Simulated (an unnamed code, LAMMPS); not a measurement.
# Which site? F in place of O in amorphous 89SiO2-11P2O5 (mol %) (96 atoms)

At which site of amorphous 89SiO2-11P2O5 (mol %) (96 atoms) does F in place of O cost least, and what about the site decides it?

Main program and level: unnamed code; Kohn-Sham DFT, PBE, PAW (set soft_2), plane waves.

### 1. The structure

The cell holds 96 atoms: 25 Si, 6 P and 65 O. Its edges and angles: a = 11.262 Å, b = 11.262 Å, c = 11.262 Å, α = 90.0°, β = 90.0°, γ = 90.0°. 96 atoms (25 Si, 6 P, 65 O) placed at random at 2.24 g/cm³, melted at 5000 K for 10 ps at fixed volume with the Morse and Coulomb pair potential with partial charges (Pedone, Malavasi, Menziani, Cormack and Segre, J. Phys. Chem. B 110, 11780 (2006)). Quenched from 5000 K to 300 K at 50 K/ps and fixed volume, held 5 ps, then minimised at fixed cell.

What the set-up can't give: The quench rate of 50 K/ps is many orders above laboratory rates, so the cell is likely richer in defects and strain than a real sample. The starting topology of bonds comes from the classical model, and needn't be the one that DFT or experiment would give. Sampling is at Γ alone, for a cell whose shortest periodic width is 11 Å.

### 2. Single point at the start

A single point comes first, to see the forces before anything moves.

input.yaml

```yaml
crystal:
  lattice:
    - [11.2619, 0.0, 0.0]
    - [0.0, 11.2619, 0.0]
    - [0.0, 0.0, 11.2619]
  atoms:
    - { symbol: Si, position: [0.93521, 0.72544, 0.69661] }
    - { symbol: Si, position: [0.39646, 0.88512, 0.13138] }
    - { symbol: Si, position: [0.16451, 0.80655, 0.25184] }
    - { symbol: Si, position: [0.41745, 0.45016, 0.4455] }
    - { symbol: Si, position: [0.81171, 0.71922, 0.93924] }
    - { symbol: Si, position: [0.92184, 0.31294, 0.88073] }
    - { symbol: Si, position: [0.92861, 0.45447, 0.63882] }
    - { symbol: Si, position: [0.19179, 0.82892, 0.71771] }
    - { symbol: Si, position: [0.0361, 0.35228, 0.39754] }
    - { symbol: Si, position: [0.36508, 0.62094, 0.63644] }
    - { symbol: Si, position: [0.08297, 0.13296, 0.00537] }
    - { symbol: Si, position: [0.38598, 0.18324, 0.47685] }
    - { symbol: Si, position: [0.30846, 0.00738, 0.90206] }
    - { symbol: Si, position: [0.52389, 0.05974, 0.28336] }
    - { symbol: Si, position: [0.68619, 0.43669, 0.49155] }
    - { symbol: Si, position: [0.59141, 0.69304, 0.10107] }
    - { symbol: Si, position: [0.27519, 0.93659, 0.47672] }
    - { symbol: Si, position: [0.78375, 0.28461, 0.30692] }
    - { symbol: Si, position: [0.79951, 0.8207, 0.47602] }
    - { symbol: Si, position: [0.45603, 0.18868, 0.74811] }
    - { symbol: Si, position: [0.78702, 0.00891, 0.3042] }
    - { symbol: Si, position: [0.77757, 0.62036, 0.2914] }
    - { symbol: Si, position: [0.16093, 0.53042, 0.22378] }
    - { symbol: Si, position: [0.94413, 0.90646, 0.10031] }
    - { symbol: Si, position: [0.59012, 0.26692, 0.11625] }
    - { symbol: P, position: [0.42495, 0.47576, 0.16606] }
    - { symbol: P, position: [0.1649, 0.16309, 0.25593] }
    - { symbol: P, position: [0.51567, 0.78548, 0.48829] }
    - { symbol: P, position: [0.93022, 0.50895, 0.0782] }
    - { symbol: P, position: [0.33894, 0.43176, 0.8297] }
    - { symbol: P, position: [0.68704, 0.16462, 0.87892] }
    - { symbol: O, position: [0.83152, 0.72145, 0.37487] }
    - { symbol: O, position: [0.28913, 0.07714, 0.4631] }
    - { symbol: O, position: [0.54766, 0.44935, 0.51448] }
    - { symbol: O, position: [0.36747, 0.47105, 0.95313] }
    - { symbol: O, position: [0.24846, 0.89878, 0.82833] }
    - { symbol: O, position: [0.78585, 0.45338, 0.59247] }
    - { symbol: O, position: [0.80149, 0.23481, 0.85846] }
    - { symbol: O, position: [0.87016, 0.79027, 0.59004] }
    - { symbol: O, position: [0.84859, 0.95242, 0.19364] }
    - { symbol: O, position: [0.00404, 0.01766, 0.0332] }
    - { symbol: O, position: [0.59826, 0.18202, 0.77744] }
    - { symbol: O, position: [0.55736, 0.14745, 0.17804] }
    - { symbol: O, position: [0.70363, 0.32008, 0.19272] }
    - { symbol: O, position: [0.04211, 0.83253, 0.17655] }
    - { symbol: O, position: [0.80873, 0.14758, 0.29802] }
    - { symbol: O, position: [0.48606, 0.36143, 0.12457] }
    - { symbol: O, position: [0.86164, 0.54557, 0.19158] }
    - { symbol: O, position: [0.39404, 0.08394, 0.81884] }
    - { symbol: O, position: [0.64558, 0.9879, 0.30655] }
    - { symbol: O, position: [0.15243, 0.6615, 0.26759] }
    - { symbol: O, position: [0.10402, 0.19915, 0.13658] }
    - { symbol: O, position: [0.93273, 0.39166, 0.76593] }
    - { symbol: O, position: [0.01827, 0.22147, 0.91874] }
    - { symbol: O, position: [0.72199, 0.5289, 0.38409] }
    - { symbol: O, position: [0.84049, 0.72076, 0.80308] }
    - { symbol: O, position: [0.42671, 0.96856, 0.24279] }
    - { symbol: O, position: [0.35915, 0.32202, 0.46118] }
    - { symbol: O, position: [0.34057, 0.5468, 0.51614] }
    - { symbol: O, position: [0.96245, 0.59106, 0.65279] }
    - { symbol: O, position: [0.09758, 0.22626, 0.35786] }
    - { symbol: O, position: [0.4944, 0.71906, 0.37585] }
    - { symbol: O, position: [0.4934, 0.13962, 0.39493] }
    - { symbol: O, position: [0.87554, 0.82211, 0.00998] }
    - { symbol: O, position: [0.2754, 0.81893, 0.15994] }
    - { symbol: O, position: [0.37732, 0.96217, 0.01478] }
    - { symbol: O, position: [0.68883, 0.68308, 0.20402] }
    - { symbol: O, position: [0.90954, 0.34767, 0.32579] }
    - { symbol: O, position: [0.38649, 0.52502, 0.73959] }
    - { symbol: O, position: [0.89401, 0.60387, 0.98919] }
    - { symbol: O, position: [0.29078, 0.4975, 0.17497] }
    - { symbol: O, position: [0.83065, 0.94671, 0.4236] }
    - { symbol: O, position: [0.21286, 0.91174, 0.60246] }
    - { symbol: O, position: [0.20503, 0.09145, 0.95167] }
    - { symbol: O, position: [0.42385, 0.88749, 0.49388] }
    - { symbol: O, position: [0.00063, 0.38808, 0.53051] }
    - { symbol: O, position: [0.47838, 0.70553, 0.59418] }
    - { symbol: O, position: [0.21418, 0.8506, 0.38267] }
    [... 12 atom lines left out ...]
    - { symbol: O, position: [0.11871, 0.44549, 0.32969] }
    - { symbol: O, position: [0.1478, 0.03128, 0.2575] }
    - { symbol: O, position: [0.40639, 0.31533, 0.79952] }
    - { symbol: O, position: [0.44652, 0.4665, 0.3053] }
    - { symbol: O, position: [0.50749, 0.8021, 0.10541] }
    - { symbol: O, position: [0.50512, 0.57713, 0.12265] }
kpoints:
  mp_grid: { grid: [1, 1, 1] }
hamiltonian:
  xc: pbe
scf:
  occupations: { method: fermi_dirac, width: 0.025 }
output:
  forces: true
```

Launch:

```
dft run input.yaml --threads 4 --pin off --max-ram 8192MiB --backend cpu --events-out ev --progress --plain --runs-dir out
```

Numbers of over 12 decimals in the logs are rounded to 6 here.

Output:

```text
[...]
Pseudopotentials: kind: paw
Pseudopotential: Si, paw, valence charge 4, recommended cutoff 420 eV (normal), Si.paw
Pseudopotential: P, paw, valence charge 5, recommended cutoff 420 eV (normal), P.paw
Pseudopotential: O, paw, valence charge 6, recommended cutoff 420 eV (normal), O.paw
[... 5 lines on functional and potentials left out ...]
Crystal: 96 atoms, lattice volume = 1428.351 Å³
Basis set: ecut = 420 eV, 28017 PW (Γ), exchange–correlation on 160×160×160 points (8 copies of the dense FFT grid, shifted against one another)
Bands: 356, of which v1, the nominal top of the filled ones, is band 260 counted from 1 (259 counted from 0)
Symmetry: 1 space group operations
Space group: P1 (ITA 1), of the structure as read, at distance tolerance 1.1e-4 Å
k-points: 1
[... 7 lines on functional and potentials left out ...]
Initial density: superposition of atomic densities (neutral atoms: chi_scale 0, normalization atom), corrected by the library's trained network
Initial wavefunctions: pseudopotential atomic-orbital guess
[...]
SCF iter   1: F=—  HF=-57390.937451 eV  |F-HF|=—  |Δ(HF+E_count)|=         —  Δρ=3.75e-3  dr2=4.11e-1  ethr=1.77e-3  ⟨swp⟩=7.0  Hψ=1877  notcnv=0  defer=74
preconditioner: auto → Resta (q_TF=auto, 2.305 Å⁻¹)  ε∞=2.8  [insulator: Δε(μ)=3.298 eV  Ē_g=16.587 eV  σ=0.025 eV  W_gap=1.00  n_scr=304 (ndim 8)  ℏωp=22.4 eV  f_vac=0.254  D(μ)=0.00/eV (n_scr^D=0)  ε∞_Penn≈2.8  vacuum switching on, ρ_ref=2.0e-2 e/Å³]
SCF iter   2: F=—  HF=-57390.826335 eV  |F-HF|=—  |Δ(HF+E_count)|=   1.11e-1  Δρ=1.97e-3  dr2=6.91e-2  ethr=7.90e-5  ⟨swp⟩=3.0  Hψ=631  notcnv=0  defer=91
SCF iter   3: F=—  HF=-57390.808180 eV  |F-HF|=—  |Δ(HF+E_count)|=   1.82e-2  Δρ=8.40e-4  dr2=1.59e-2  ethr=1.33e-5  ⟨swp⟩=3.0  Hψ=484  notcnv=0  defer=36
automatic band count: iteration 3 solves 301 bands in place of 356: the levels show a gap, and the empty bands left out lie too high to hold charge; the band table lists the bands solved (type scf.n_extra_bands for more)
SCF iter   4: F=—  HF=-57390.804298 eV  |F-HF|=—  |Δ(HF+E_count)|=   3.88e-3  Δρ=3.43e-4  dr2=1.31e-3  ethr=3.07e-6  ⟨swp⟩=3.0  Hψ=487  notcnv=0  defer=36
SCF iter   5: F=—  HF=-57390.804408 eV  |F-HF|=—  |Δ(HF+E_count)|=   1.10e-4  Δρ=1.54e-4  dr2=2.36e-4  ethr=2.52e-7  ⟨swp⟩=3.0  Hψ=602  notcnv=0  defer=36
SCF iter   6: F=—  HF=-57390.804390 eV  |F-HF|=—  |Δ(HF+E_count)|=   1.72e-5  Δρ=3.56e-5  dr2=1.07e-5  ethr=4.54e-8  ⟨swp⟩=3.0  Hψ=520  notcnv=0  defer=36
SCF iter   7: F=—  HF=-57390.802443 eV  |F-HF|=—  |Δ(HF+E_count)|=   1.95e-3  Δρ=1.78e-5  dr2=3.35e-6  ethr=2.06e-9  ⟨swp⟩=3.0  Hψ=583  notcnv=0  defer=36
SCF iter   8: F=—  HF=-57390.802443 eV  |F-HF|=—  |Δ(HF+E_count)|=   1.14e-7  Δρ=4.21e-6  dr2=1.73e-7  ethr=6.44e-10  ⟨swp⟩=3.0  Hψ=478  notcnv=0  defer=36
SCF iter   9: F=-57390.802443 eV  HF=-57390.802443 eV  |F-HF|=5.89e-9  |Δ(HF+E_count)|=   1.02e-7  Δρ=1.50e-6  dr2=2.34e-8  ethr=1.92e-11  ⟨swp⟩=5.0  Hψ=1108  notcnv=0
SCF 1 converged in 9 iterations: F = -57390.802443 eV  dr2 = 2.34e-8
[...]
SCF converged after 9 iterations
Free energy (F): -57390.802443 eV
Harris-Foulkes:  -57390.802443 eV  (|F-HF|=5.89e-9)
Internal energy: -57390.802443 eV  (E = F + TS)
E sigma→0 (E₀):  -57390.802443 eV
Fermi energy:    4.771693 eV
--- Per-component energies (eV) ---
[...]
Σ components = -57390.802443   (vs F -57390.802443, Δ=0.00e0)
--- Forces (eV/Å), atoms counted from 1 ---
  atom   1  Si     0.56372782    -0.87153411    -0.00474123
  atom   2  Si    -0.76921330     0.84841686     0.70039720
  atom   3  Si     0.61570462     1.07666055    -0.66390653
  atom   4  Si     1.35307741    -0.16717334     0.74916014
[...]
atom  96  O     -0.72961884    -0.41809702    -0.40861435
  max |Σ_I F_I| component: 2.00e-5 eV/Å
```

It took 12 s on 4 threads of Arm Neoverse V2, shared host; peak memory 1.7 GiB; 46 s of CPU time.

The r.m.s. force at the start is 1.0 eV/Å.

### 3. Relaxation

The atoms are relaxed in the fixed cell, aiming at the force tolerance of the input.

input.yaml

```yaml
crystal:
  lattice:
    - [11.2619, 0.0, 0.0]
    - [0.0, 11.2619, 0.0]
    - [0.0, 0.0, 11.2619]
  atoms:
    [... the 96 atom lines of step 2 ...]
kpoints:
  mp_grid: { grid: [1, 1, 1] }
hamiltonian:
  xc: pbe
scf:
  occupations: { method: fermi_dirac, width: 0.025 }
output:
  forces: true
relax:
  f_tol: 0.05
  max_steps: 150
```

Output:

```text
[...]
Crystal: 96 atoms, lattice volume = 1428.351 Å³
Basis set: ecut = 420 eV, 28017 PW (Γ), exchange–correlation on 160×160×160 points (8 copies of the dense FFT grid, shifted against one another)
Bands: 356, of which v1, the nominal top of the filled ones, is band 260 counted from 1 (259 counted from 0)
Symmetry: 1 space group operations
[...]
k-points: 1
[...]
SCF iter   1: F=—  HF=-57390.937454 eV  |F-HF|=—  |Δ(HF+E_count)|=         —  Δρ=3.75e-3  dr2=4.11e-1  ethr=1.77e-3  ⟨swp⟩=7.0  Hψ=1877  notcnv=0  defer=74
[...]
SCF iter   6: F=-57390.802439 eV  HF=-57390.802436 eV  |F-HF|=3.32e-6  |Δ(HF+E_count)|=   4.13e-6  Δρ=3.74e-5  dr2=1.16e-5  ethr=1.20e-8  ⟨swp⟩=4.0  Hψ=1312  notcnv=0
SCF 1 converged in 6 iterations: F = -57390.802439 eV  dr2 = 1.16e-5
[...]
relax step   1: F+E_penalty+E_count = -57390.80243929 eV  Δ(F+E_penalty+E_count) = +0.000e0 eV  max|allowed force component| = 3.438e0 eV/Å  Δτ_max = 0.0000 Å  (6 SCF iters, dr2 threshold 6.25e-5 eV, accepted)
[...]
relax step   2: F+E_penalty+E_count = -57392.63081154 eV  Δ(F+E_penalty+E_count) = -1.828e0 eV  max|allowed force component| = 2.782e0 eV/Å  Δτ_max = 0.0912 Å  (6 SCF iters, dr2 threshold 1.00e-4 eV, accepted)
[...]
relax step   3: F+E_penalty+E_count = -57395.30964399 eV  Δ(F+E_penalty+E_count) = -2.679e0 eV  max|allowed force component| = 1.146e0 eV/Å  Δτ_max = 0.1762 Å  (7 SCF iters, dr2 threshold 1.00e-4 eV, accepted)
relax step   4: F+E_penalty+E_count = -57395.57254513 eV  Δ(F+E_penalty+E_count) = -2.629e-1 eV  max|allowed force component| = 4.416e-1 eV/Å  Δτ_max = 0.1312 Å  (6 SCF iters, dr2 threshold 1.00e-4 eV, accepted)
relax step   5: F+E_penalty+E_count = -57395.80569836 eV  Δ(F+E_penalty+E_count) = -2.332e-1 eV  max|allowed force component| = 4.972e-1 eV/Å  Δτ_max = 0.2000 Å  (7 SCF iters, dr2 threshold 2.90e-5 eV, accepted)
relax step   6: F+E_penalty+E_count = -57396.02843486 eV  Δ(F+E_penalty+E_count) = -2.227e-1 eV  max|allowed force component| = 3.247e-1 eV/Å  Δτ_max = 0.1951 Å  (6 SCF iters, dr2 threshold 3.67e-5 eV, accepted)
relax step   7: F+E_penalty+E_count = -57396.20481160 eV  Δ(F+E_penalty+E_count) = -1.764e-1 eV  max|allowed force component| = 3.205e-1 eV/Å  Δτ_max = 0.2000 Å  (6 SCF iters, dr2 threshold 4.50e-5 eV, accepted)
relax step   8: F+E_penalty+E_count = -57396.33389580 eV  Δ(F+E_penalty+E_count) = -1.291e-1 eV  max|allowed force component| = 2.923e-1 eV/Å  Δτ_max = 0.2000 Å  (7 SCF iters, dr2 threshold 4.38e-5 eV, accepted)
relax step   9: F+E_penalty+E_count = -57396.38876832 eV  Δ(F+E_penalty+E_count) = -5.487e-2 eV  max|allowed force component| = 3.859e-1 eV/Å  Δτ_max = 0.2000 Å  (6 SCF iters, dr2 threshold 7.11e-5 eV, accepted)
relax step  10: F+E_penalty+E_count = -57396.41130791 eV  Δ(F+E_penalty+E_count) = -2.254e-2 eV  max|allowed force component| = 1.285e-1 eV/Å  Δτ_max = 0.0734 Å  (5 SCF iters, dr2 threshold 1.00e-4 eV, accepted)
relax step  11: F+E_penalty+E_count = -57396.41587949 eV  Δ(F+E_penalty+E_count) = -4.572e-3 eV  max|allowed force component| = 2.832e-1 eV/Å  Δτ_max = 0.2000 Å  (10 SCF iters, accepted)
relax step  12: F+E_penalty+E_count = -57396.44937248 eV  Δ(F+E_penalty+E_count) = -3.349e-2 eV  max|allowed force component| = 2.772e-1 eV/Å  Δτ_max = 0.2000 Å  (7 SCF iters, dr2 threshold 8.88e-6 eV, accepted)
relax step  13: F+E_penalty+E_count = -57396.40216590 eV  Δ(F+E_penalty+E_count) = +4.721e-2 eV  max|allowed force component| = 6.364e-1 eV/Å  Δτ_max = 0.1764 Å  (6 SCF iters, dr2 threshold 7.36e-5 eV, rejected (line search))
relax step  14: F+E_penalty+E_count = -57396.45913827 eV  Δ(F+E_penalty+E_count) = -9.766e-3 eV  max|allowed force component| = 6.196e-2 eV/Å  Δτ_max = 0.0563 Å  (9 SCF iters, accepted)
relax step  15: F+E_penalty+E_count = -57396.46377989 eV  Δ(F+E_penalty+E_count) = -4.642e-3 eV  max|allowed force component| = 6.484e-2 eV/Å  Δτ_max = 0.1000 Å  (9 SCF iters, accepted)
relax step  16: F+E_penalty+E_count = -57396.46609712 eV  Δ(F+E_penalty+E_count) = -2.317e-3 eV  max|allowed force component| = 1.884e-1 eV/Å  Δτ_max = 0.0844 Å  (9 SCF iters, accepted)
relax step  17: F+E_penalty+E_count = -57396.46449806 eV  Δ(F+E_penalty+E_count) = +1.599e-3 eV  max|allowed force component| = 7.444e-2 eV/Å  Δτ_max = 0.0755 Å  (6 SCF iters, dr2 threshold 3.55e-5 eV, rejected (line search))
relax step  18: F+E_penalty+E_count = -57396.46927520 eV  Δ(F+E_penalty+E_count) = -3.178e-3 eV  max|allowed force component| = 4.131e-2 eV/Å  Δτ_max = 0.0378 Å  (9 SCF iters, accepted)
relax step  19: F+E_penalty+E_count = -57396.47065650 eV  Δ(F+E_penalty+E_count) = -1.381e-3 eV  max|allowed force component| = 3.635e-2 eV/Å  Δτ_max = 0.0549 Å  (8 SCF iters, accepted)
relax step  20: F+E_penalty+E_count = -57396.47130415 eV  Δ(F+E_penalty+E_count) = -6.477e-4 eV  max|allowed force component| = 1.235e-1 eV/Å  Δτ_max = 0.0948 Å  (9 SCF iters, accepted)
relax step  21: F+E_penalty+E_count = -57396.47195529 eV  Δ(F+E_penalty+E_count) = -6.511e-4 eV  max|allowed force component| = 7.285e-2 eV/Å  Δτ_max = 0.0140 Å  (4 SCF iters, dr2 threshold 1.18e-5 eV, accepted)
[...]
relax step  22: F+E_penalty+E_count = -57396.47322760 eV  Δ(F+E_penalty+E_count) = -1.272e-3 eV  max|allowed force component| = 2.024e-2 eV/Å  Δτ_max = 0.0515 Å  (8 SCF iters, accepted)
SCF converged after 8 iterations
Free energy (F): -57396.473228 eV
[...]
Internal energy: -57396.473228 eV  (E = F + TS)
E sigma→0 (E₀):  -57396.473228 eV
Fermi energy:    4.593813 eV
[...]
--- Forces (eV/Å), atoms counted from 1 ---
  atom   1  Si     0.00408769    -0.00502952     0.00421377
  atom   2  Si    -0.00303219    -0.00455231     0.00044369
  atom   3  Si     0.00599274    -0.00134367    -0.00038954
  atom   4  Si    -0.00321688     0.00897342     0.00007833
  atom   5  Si     0.00016738    -0.00912535     0.00128796
  atom   6  Si     0.01373742     0.00617884    -0.00572192
  atom   7  Si     0.00848857    -0.00163379     0.01053572
  atom   8  Si     0.00687475    -0.01066424     0.00051837
  atom   9  Si     0.00242235     0.00372525     0.00231852
  atom  10  Si    -0.00782813    -0.01625031     0.01586433
  atom  11  Si    -0.00264091     0.00827239    -0.01355531
  atom  12  Si    -0.00302448     0.00771402     0.00176631
  atom  13  Si     0.00436064    -0.00137598    -0.00048751
  atom  14  Si    -0.01442435    -0.00238267    -0.00766318
[...]
atom  95  O     -0.00398098     0.00138123     0.00243366
  atom  96  O      0.00338396     0.00520794    -0.00341171
  max |Σ_I F_I| component: 6.28e-5 eV/Å
--- Relaxed structure (22 steps of the walk, 20 accepted, 0 SCFs on fresh bases) ---
  F+E_penalty+E_count = -57396.47322760 eV   max|allowed force component| = 2.024e-2 eV/Å
  atoms:
    - { symbol: Si, position: [0.929807, 0.718504, 0.695941] }
    - { symbol: Si, position: [0.401365, 0.878859, 0.105573] }
    - { symbol: Si, position: [0.177820, 0.802126, 0.231694] }
    - { symbol: Si, position: [0.424355, 0.437073, 0.473066] }
[...]
- { symbol: O, position: [0.502180, 0.568984, 0.127347] }
```

Run time: 3.7 min. Hardware: 4 threads; peak memory 1.7 GiB; 14 min of CPU time.

The relaxation converged after 22 steps, 5.67 eV below its start, with a largest force component of 0.020 eV/Å.

(Continued in part 2 of 4.)

[Logs are printed without paths, hosts, clocks, repeated set-up lines and the standing remarks that a program may print on its own settings, such as how far it seeks lower states.]

[Hosts, paths, dates, database ids (printed as entryN), source tags and the programs' standing remarks are cut or masked in the printed files.]
